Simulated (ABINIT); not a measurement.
An input for ABINIT 10.8.3 (K2S (Fm-3m)):

```
acell 3*1.0 Angstrom
rprim 
  -0.000000000000 3.695500000000 3.695500000000
  3.695500000000 -0.000000000000 3.695500000000
  3.695500000000 3.695500000000 -0.000000000000
ntypat 2
znucl 19 16
natom 3
typat 1 1 2
xred 
  0.250000000000 0.250000000000 0.250000000000
  0.750000000000 0.750000000000 0.750000000000
  0.000000000000 0.000000000000 0.000000000000
pp_dirpath "pseudos"
pseudos "K.upf, S.upf"
ecut 33
ngkpt 2 2 2
nshiftk 1
shiftk 0 0 0
kptopt 1
chksymbreak 0
iscf -2
irdden 1
istwfk *1
nband 57
nbdbuf 4
tolwfr 1e-09
nstep 60
prtvol 0
indata_prefix "in"
outdata_prefix "out"
tmpdata_prefix "tmp"
```

```sh
OMP_NUM_THREADS=1 mpirun -n 4 abinit run.abi > log
```

Q: How long will it take on 4 MPI ranks of Arm Neoverse N1, shared host, and how much memory?

It took 20 s; on shared hardware allow 9.9 s to 40 s. Peak host memory was 0.3 GiB.

[Paths, hosts, dates, memory and timing lines, banners, echoed tables and standing remarks are left out of the program output.]

[Logs are printed without paths, hosts, clocks, repeated set-up lines and the standing remarks that a program may print on its own settings, such as how far it seeks lower states.]

[Runs of the session that timed out or met a known fault of the program may be left out.]

[Hosts, paths, dates, database ids (printed as entryN), source tags and the programs' standing remarks are cut or masked in the printed files.]

[G0W0 gaps are taken among the corrected bands and points alone; a level outside them can change the order at an edge.]

[Where the unnamed code stands beside ABINIT at settings called matched, ABINIT's density can come from a denser mesh and the files from another edition; pairs whose starting gaps differed by over 0.03 eV were left out, so agreement reads better than it is.]
